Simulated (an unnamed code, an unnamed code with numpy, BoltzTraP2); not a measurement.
# SrCl2: band edges, effective masses and transport, part 2 of 3

Wanted: the gap, valleys, effective masses and constant-relaxation-time transport of SrCl2.

unnamed code; DFT LDA, scalar-relativistic, plane waves, PAW.

So far, gap on the ground-state mesh (eV): step 2 (a first look on a coarse mesh) 4.88; step 3 (relaxation) 5.10; step 4 (tight relaxation) 5.10. The relaxed cell has a = 6.800 Å (conventional setting).

**5. Bands over the whole zone**

A mesh of 14×14×14 points at fixed density shows where the extrema lie and feeds the interpolation.

The input, input.yaml:

```yaml
crystal:
  lattice:
    - [0.0, 3.4001734413, 3.4001734413]
    - [3.4001734413, 0.0, 3.4001734413]
    - [3.4001734413, 3.4001734413, 0.0]
  atoms:
    - { symbol: Sr, position: [0.0, 0.0, 0.0] }
    - { symbol: Cl, position: [0.25, 0.25, 0.25] }
    - { symbol: Cl, position: [0.75, 0.75, 0.75] }
kpoints:
  mp_grid: { grid: [6, 6, 6] }
  band_path:
    path:
      - [[0.0, 0.0, 0.0], [0.5, 0.0, 0.5], [0.625, 0.25, 0.625]]
      - [[0.375, 0.375, 0.75], [0.0, 0.0, 0.0], [0.5, 0.5, 0.5], [0.5, 0.25, 0.75], [0.5, 0.0, 0.5]]
    npoints: 8
hamiltonian:
  xc: lda
scf:
  occupations: { method: gaussian, width: 0.01 }
  n_extra_bands: 9
output:
  eigenvalues: true
  boltztrap: { nscf_kmesh: [14, 14, 14] }
checkpoint:
  read: start.run
  write: ck
  compress: false
  write_wavefunctions: false
  write_every: 100000
```

Command:

```bash
dft run input.yaml --threads 2 --pin off --max-ram 5120MiB --backend cpu --events-out ev --progress --plain --runs-dir out
```

Numbers of over 12 decimals in the logs are rounded to 6 here.

What it wrote:

```text
[...]
Crystal: 3 atoms, lattice volume = 78.620 Å³
Basis set: ecut = 420 eV, 1471 PW (Γ)
Bands: 21, of which v1, the nominal top of the filled ones, is band 12 counted from 1 (11 counted from 0)
Symmetry: 48 space group operations
[...]
k-points: 16 of 216
[...]
SCF iter   2: F=-5540.094533 eV  HF=-5540.094533 eV  |F-HF|=9.91e-11  |Δ(HF+E_count)|=   5.91e-7  Δρ=3.76e-7  dr2=1.16e-10  ethr=1.00e-12  ⟨swp⟩=6.4  Hψ=1443  notcnv=0
SCF 1 converged in 2 iterations: F = -5540.094533 eV  dr2 = 1.16e-10
[...]
NSCF: frozen V_eff on 50 k-points
[...]
SCF converged after 2 iterations
Free energy (F): -5540.094533 eV
[...]
Internal energy: -5540.094533 eV  (E = F + TS)
E sigma→0 (E₀):  -5540.094533 eV
Fermi energy:    6.172216 eV
[...]
--- Band table (eV; the first three rows and the last of 16) ---
  k-point 0: bands = [... 8 lower, 1.1556, 3.2457, 3.2457, 3.2457, 8.7952, 9.3991, 9.3991, 12.3780, ... 5 higher]
  k-point 1: bands = [... 8 lower, 1.3848, 2.8788, 3.0673, 3.0673, 9.4340, 9.6564, 9.6564, 11.4742, ... 5 higher]
  k-point 2: bands = [... 8 lower, 1.8168, 2.2728, 2.6901, 2.6901, 10.0350, 10.0350, 10.2509, 11.6829, ... 5 higher]
  k-point 15: bands = [... 8 lower, 1.8631, 2.6644, 3.2143, 3.5385, 9.2473, 10.7031, 10.7496, 11.0323, ... 5 higher]
```

Run time: 8 s. Hardware: 2 threads of Arm Neoverse N1, shared host; peak memory 0.32 GiB.

The electronic bands at the labelled points (eV, zero at the Fermi level of the run; v1 is the highest filled band, c1 the lowest empty one):

| point | v4 | v3 | v2 | v1 | c1 | c2 | c3 | c4 |
| --- | --- | --- | --- | --- | --- | --- | --- | --- |
| Γ | -5.02 | -2.93 | -2.93 | -2.93 | 2.62 | 3.23 | 3.23 | 6.21 |
| halfway | -4.55 | -3.95 | -2.92 | -2.92 | 3.22 | 3.86 | 4.10 | 5.50 |
| X | -4.66 | -3.03 | -3.03 | -2.55 | 2.55 | 4.47 | 5.01 | 5.52 |
| halfway | -4.61 | -3.13 | -3.06 | -2.58 | 2.71 | 4.49 | 4.91 | 5.21 |
| U | -4.49 | -3.40 | -3.16 | -2.68 | 3.06 | 4.54 | 4.68 | 5.06 |
| jump to K | -4.49 | -3.40 | -3.16 | -2.68 | 3.06 | 4.54 | 4.68 | 5.06 |
| halfway | -4.20 | -4.08 | -3.66 | -2.88 | 3.53 | 3.90 | 4.00 | 5.56 |
| Γ | -5.02 | -2.93 | -2.93 | -2.93 | 2.62 | 3.23 | 3.23 | 6.21 |
| halfway | -4.57 | -3.61 | -3.29 | -3.29 | 3.70 | 3.70 | 3.76 | 5.14 |
| L | -4.25 | -4.07 | -3.73 | -3.73 | 3.96 | 3.96 | 4.96 | 5.04 |
| halfway | -4.17 | -3.85 | -3.20 | -3.16 | 3.47 | 4.20 | 4.87 | 5.17 |
| W | -3.93 | -3.93 | -2.92 | -2.67 | 3.37 | 4.28 | 4.64 | 4.64 |
| halfway | -4.46 | -3.32 | -2.98 | -2.60 | 2.87 | 4.50 | 4.77 | 5.01 |
| X | -4.66 | -3.03 | -3.03 | -2.55 | 2.55 | 4.47 | 5.01 | 5.52 |

On this path the gap is direct, 5.10 eV, with the valence top at X and the conduction bottom at X.

**6. Effective masses**

Central differences along 13 directions give the curvature at each extremum. Two step lengths are used, which the caption names.

input.yaml, the sections that differ from step 5:

```yaml
kpoints:
  mp_grid: { grid: [6, 6, 6] }
output:
  eigenvalues: true
  eigenstates:
    kpoints:
      - [0.0, -0.5, -0.5]
      - [0.0, -0.495670765, -0.495670765]
      - [0.004329235, -0.5, -0.495670765]
      - [0.004329235, -0.495670765, -0.5]
      - [0.003061232, -0.496938768, -0.493877537]
      - [-0.003061232, -0.496938768, -0.5]
      - [0.003061232, -0.493877537, -0.496938768]
      - [-0.003061232, -0.5, -0.496938768]
      [... 151 more points cut here ...]
# crystal, hamiltonian, scf, checkpoint: as in step 5
```

What it wrote:

```text
[...]
Crystal: 3 atoms, lattice volume = 78.620 Å³
Basis set: ecut = 420 eV, 1471 PW (Γ)
Bands: 21, of which v1, the nominal top of the filled ones, is band 12 counted from 1 (11 counted from 0)
Symmetry: 48 space group operations
[...]
k-points: 16 of 216
[...]
SCF iter   2: F=-5540.094533 eV  HF=-5540.094533 eV  |F-HF|=9.91e-11  |Δ(HF+E_count)|=   5.91e-7  Δρ=3.76e-7  dr2=1.16e-10  ethr=1.00e-12  ⟨swp⟩=6.4  Hψ=1443  notcnv=0
SCF 1 converged in 2 iterations: F = -5540.094533 eV  dr2 = 1.16e-10
[...]
SCF converged after 2 iterations
Free energy (F): -5540.094533 eV
[...]
Internal energy: -5540.094533 eV  (E = F + TS)
E sigma→0 (E₀):  -5540.094533 eV
Fermi energy:    6.172216 eV
[...]
--- Band table (eV; the first three rows and the last of 16) ---
  k-point 0: bands = [... 8 lower, 1.1556, 3.2457, 3.2457, 3.2457, 8.7952, 9.3991, 9.3991, 12.3780, ... 5 higher]
  k-point 1: bands = [... 8 lower, 1.3848, 2.8788, 3.0673, 3.0673, 9.4340, 9.6564, 9.6564, 11.4742, ... 5 higher]
  k-point 2: bands = [... 8 lower, 1.8168, 2.2728, 2.6901, 2.6901, 10.0350, 10.0350, 10.2509, 11.6829, ... 5 higher]
  k-point 15: bands = [... 8 lower, 1.8631, 2.6644, 3.2143, 3.5385, 9.2473, 10.7031, 10.7496, 11.0323, ... 5 higher]
```

The job ended after 9.9 s (2 threads; peak memory 0.36 GiB).

Numbers from this step:

```
gap                             : 5.101 eV
least direct gap at the extrema : 5.101 eV
```

Principal masses from central differences at 0.008 and 0.03 1/Å; none where several bands meet, where no mass tensor could be fitted or where the gap at the point is too small for a parabola. Band extrema:

| band | point | k1 | k2 | k3 | valleys in the zone | degeneracy | E - E_VBM (eV) | direct gap there (eV) | m1 (m_e) | m2 (m_e) | m3 (m_e) | DOS mass of one valley (m_e) | conductivity mass (m_e) | non-parabolicity (1/eV) |
| --- | --- | --- | --- | --- | --- | --- | --- | --- | --- | --- | --- | --- | --- | --- |
| conduction | X | 0 | -0.5 | -0.5 | 3 | 1 | 5.101 | 5.101 | 0.594 | 0.594 | 0.916 | 0.686 | 0.673 | - |
| conduction | Γ | 0 | 0 | 0 | 1 | 1 | 5.173 | 5.55 | 0.363 | 0.363 | 0.363 | 0.363 | 0.363 | - |
| valence | X | 0 | -0.5 | -0.5 | 3 | 1 | 0 | 5.101 | 0.382 | 3.47 | 3.47 | 1.66 | 0.94 | - |

Cartesian directions of the cell. Directional masses, by row:

| band | point | branch from the edge | offset from the edge (eV) | m along 100 (m_e) | m along 010 (m_e) | m along 001 (m_e) | m along 110 (m_e) | m along 101 (m_e) | m along 011 (m_e) | m along 111 (m_e) |
| --- | --- | --- | --- | --- | --- | --- | --- | --- | --- | --- |
| conduction | X | 1 | 0 | 0.914 | 0.594 | 0.594 | 0.721 | 0.721 | 0.594 | 0.673 |
| conduction | Γ | 1 | 0 | 0.363 | 0.363 | 0.363 | 0.363 | 0.363 | 0.363 | 0.363 |
| valence | X | 1 | 0 | 0.382 | 3.47 | 3.47 | 0.689 | 0.689 | 3.46 | 0.94 |

Band alignment, in eV, zero at the valence-band maximum:

|  | energy (eV) |
| --- | --- |
| conduction X | 5.10 |
| conduction Γ | 5.17 |
| valence X | 0.00 |

The refined gap is 5.101 eV, within a few meV of the value on the ground-state mesh.

**7. Boltzmann transport at constant relaxation time**

Boltzmann transport with one relaxation time: doping only moves the chemical potential, and τ drops out of the Seebeck and Hall coefficients.

This step: DFT LDA, scalar-relativistic, plane waves, PAW (unnamed code with numpy post-processing).

Numbers from this step:

```yaml
hole_density_of_states_mass_at_300_k: 3.53 m_e, all valleys
electron_density_of_states_mass_at_300_k: 1.46 m_e, all valleys; rough where light
gap_used: 5.101 eV
```

Rigid bands, constant relaxation time; rows that the mesh does not resolve are left out; x, y and z agree. Transport, by row, the first 40 of 48 rows:

```
T (K)  doping (cm^-3, + holes)  mu - E_VBM (eV)  S x (uV/K)  sigma/tau x (1/(Ω m s))  kappa_e/tau x (W/(m K s))  S² sigma/tau x (W/(m K² s))  R_H, B along z (cm³/C)  Lorenz number (1e-8 V²/K²)  conductivity mass (m_e)  minority/majority carriers  mean S with tau ~ 1/DOS (uV/K)
  300                 -1.00e21            5.326       -48.4                  3.81e19                    2.66e14                      8.93e10                -0.00644                        2.33                     0.74                    5.70e-91                           -26.5
  300                 -3.00e20            5.203       -98.5                  1.20e19                    7.87e13                      1.16e11                  -0.021                        2.19                    0.706                    2.20e-88                           -63.5
  300                 -1.00e20            5.141      -165.4                  4.04e18                    2.50e13                      1.10e11                 -0.0621                        2.06                    0.698                    7.10e-87                          -121.5
  300                 -3.00e19            5.097      -256.6                  1.22e18                    7.20e12                      8.04e10                  -0.206                        1.97                    0.693                    1.30e-85                          -208.8
  300                 -1.00e19            5.064      -347.5                  4.08e17                    2.36e12                      4.92e10                  -0.617                        1.93                    0.691                    1.40e-84                          -298.2
  300                 -3.00e18            5.032      -449.9                  1.22e17                    7.05e11                      2.48e10                   -2.05                        1.92                    0.691                    1.60e-83                            -400
  300                 -1.00e18            5.003      -544.2                  4.08e16                    2.34e11                      1.21e10                   -6.16                        1.91                     0.69                    1.50e-82                          -494.1
  300                 -1.00e17            4.943      -742.4                  4.08e15                    2.34e10                       2.25e9                   -61.6                        1.91                     0.69                    1.50e-80                          -692.2
  300                  1.00e17           0.1918       865.2                  2.74e15                    1.50e10                       2.05e9                    30.4                        1.82                     1.03                    1.50e-80                           816.9
  300                  1.00e18           0.1322       666.8                  2.74e16                    1.50e11                      1.22e10                    3.04                        1.82                     1.03                    1.50e-82                           618.6
  300                  3.00e18           0.1037       572.2                  8.21e16                    4.49e11                      2.69e10                    1.01                        1.82                     1.03                    1.70e-83                             524
  300                  1.00e19           0.0723       468.7                  2.74e17                    1.50e12                      6.01e10                   0.304                        1.83                     1.03                    1.50e-84                           420.8
  300                  3.00e19           0.0429       374.8                  8.22e17                    4.52e12                      1.15e11                   0.101                        1.83                     1.03                    1.60e-85                           327.6
  300                  1.00e20           0.0083       273.6                  2.75e18                    1.53e13                      2.06e11                  0.0301                        1.86                     1.03                    1.20e-86                           228.4
  300                  3.00e20          -0.0297       185.8                  8.28e18                    4.75e13                      2.86e11                 0.00982                        1.91                     1.02                    9.50e-88                           144.2
  300                  1.00e21          -0.0913       103.2                  2.72e19                    1.65e14                      2.90e11                 0.00274                        2.02                     1.03                    2.60e-89                            71.2
  600                 -1.00e21            5.314         -92                  3.71e19                    4.72e14                      3.14e11                -0.00647                        2.12                     0.76                    1.20e-45                           -53.7
  600                 -3.00e20             5.18      -166.7                  1.17e19                    1.39e14                      3.25e11                 -0.0212                        1.99                    0.723                    5.30e-44                          -119.2
  600                 -1.00e20            5.099        -250                  3.95e18                    4.56e13                      2.47e11                 -0.0631                        1.92                    0.714                    7.50e-43                          -197.5
  600                 -3.00e19            5.028      -349.1                  1.19e18                    1.35e13                      1.45e11                   -0.21                         1.9                    0.711                    9.90e-42                          -294.6
  600                 -1.00e19            4.969      -442.4                  3.97e17                    4.50e12                      7.77e10                  -0.629                        1.89                     0.71                    9.40e-41                          -387.3
  600                 -3.00e18            4.906      -545.7                  1.19e17                    1.35e12                      3.55e10                    -2.1                        1.88                    0.709                    1.10e-39                          -490.3
  600                 -1.00e18            4.848      -640.2                  3.97e16                    4.49e11                      1.63e10                   -6.28                        1.88                    0.709                    9.60e-39                          -584.8
  600                 -1.00e17            4.729      -838.6                  3.97e15                    4.49e10                       2.79e9                   -62.8                        1.88                    0.709                    9.60e-37                          -783.1
  600                  1.00e17           0.4416       950.3                  2.62e15                    2.72e10                       2.36e9                    26.7                        1.73                     1.08                    9.70e-37                           901.3
  600                  1.00e18           0.3225       751.9                  2.62e16                    2.72e11                      1.48e10                    2.67                        1.73                     1.08                    9.60e-39                           702.9
  600                  3.00e18           0.2657       657.2                  7.85e16                    8.17e11                      3.39e10                   0.889                        1.73                     1.08                    1.10e-39                           608.3
  600                  1.00e19           0.2032       553.5                  2.62e17                    2.72e12                      8.01e10                   0.267                        1.74                     1.08                    9.60e-41                           504.6
  600                  3.00e19           0.1457       459.1                  7.84e17                    8.18e12                      1.65e11                  0.0887                        1.74                     1.08                    1.10e-41                           410.4
  600                  1.00e20           0.0812       356.2                  2.61e18                    2.74e13                      3.31e11                  0.0264                        1.75                     1.08                    9.10e-43                             308
  600                  3.00e20            0.018       264.1                  7.77e18                    8.32e13                      5.42e11                 0.00863                        1.78                     1.09                    8.90e-44                             217
  600                  1.00e21          -0.0657       168.8                  2.51e19                    2.87e14                      7.15e11                 0.00239                        1.91                     1.12                    5.30e-45                           124.2
  900                 -1.00e21            5.293      -127.2                  3.55e19                    6.13e14                      5.74e11                -0.00654                        1.92                    0.794                    2.40e-30                           -78.7
  900                 -3.00e20            5.141      -213.3                  1.12e19                    1.86e14                      5.11e11                 -0.0215                        1.84                    0.753                    5.60e-29                          -159.6
  900                 -1.00e20            5.038      -301.8                  3.79e18                    6.16e13                      3.46e11                 -0.0641                        1.81                    0.743                    6.40e-28                          -245.5
  900                 -3.00e19            4.938      -403.2                  1.14e18                    1.85e13                      1.86e11                  -0.213                        1.79                    0.739                    7.70e-27                          -345.8
  900                 -1.00e19             4.85      -497.2                  3.82e17                    6.15e12                      9.44e10                   -0.64                        1.79                    0.738                    7.10e-26                          -439.4
  900                 -3.00e18            4.756      -600.7                  1.15e17                    1.84e12                      4.13e10                   -2.13                        1.79                    0.738                    8.00e-25                          -542.8
  900                 -1.00e18            4.671      -695.3                  3.82e16                    6.14e11                      1.85e10                   -6.39                        1.79                    0.738                    7.20e-24                          -637.4
  900                 -1.00e17            4.492      -893.7                  3.82e15                    6.14e10                       3.05e9                   -63.9                        1.79                    0.738                    7.20e-22                          -835.8
```

Mean of the diagonal. Table of Seebeck coefficient by p-type doping:

```csv
p-type doping (cm^-3),300 K (μV/K),600 K (μV/K),900 K (μV/K)
1.0e17,865,950,1009
1.0e18,667,752,811
3.0e18,572,657,716
1.0e19,469,554,613
3.0e19,375,459,518
1.0e20,274,356,415
3.0e20,186,264,322
1.0e21,103,169,226
```

The density of states has structure finer than the step of the table below, so its rows give means over 0.2 eV, whole bins alone (the curve runs from -1.5 to 6.58 eV). Peaks (eV: height): -0.42: 8.94, 5.90: 5.44.

The density of states by energy, zero at the valence-band maximum; means over each step:

```csv
energy (eV),density of states (states/eV/cell)
-1.4,2.76
-1.2,3.76
-1.0,3.82
-0.8,4.06
-0.6,5.44
-0.4,7.42
-0.2,1.87
0.0,0.405
0.2,0
0.4,0
0.6,0
0.8,0
1.0,0
1.2,0
1.4,0
1.6,0
1.8,0
2.0,0
2.2,0
2.4,0
2.6,0
2.8,0
3.0,0
3.2,0
3.4,0
3.6,0
3.8,0
4.0,0
4.2,0
4.4,0
4.6,0
4.8,0
5.0,0.00420
5.2,0.311
5.4,0.709
5.6,1.20
5.8,2.71
6.0,3.95
6.2,2.49
6.4,2.11
```

Settings: bands on 14×14×14 points, 692 star functions (5 a point), sums on 90×90×90; no shift of the gap.

The thermal density-of-states mass of electrons, 1.5 mₑ, agrees with 1.4 mₑ from the curvature and the valley count.

(Continued in part 3 of 3.)

[Launcher and loader lines and one remark on files are left out of these logs.]

[Logs are printed without paths, hosts, clocks, repeated set-up lines and the standing remarks that a program may print on its own settings, such as how far it seeks lower states.]

[Hosts, paths, dates, database ids (printed as entryN), source tags and the programs' standing remarks are cut or masked in the printed files.]
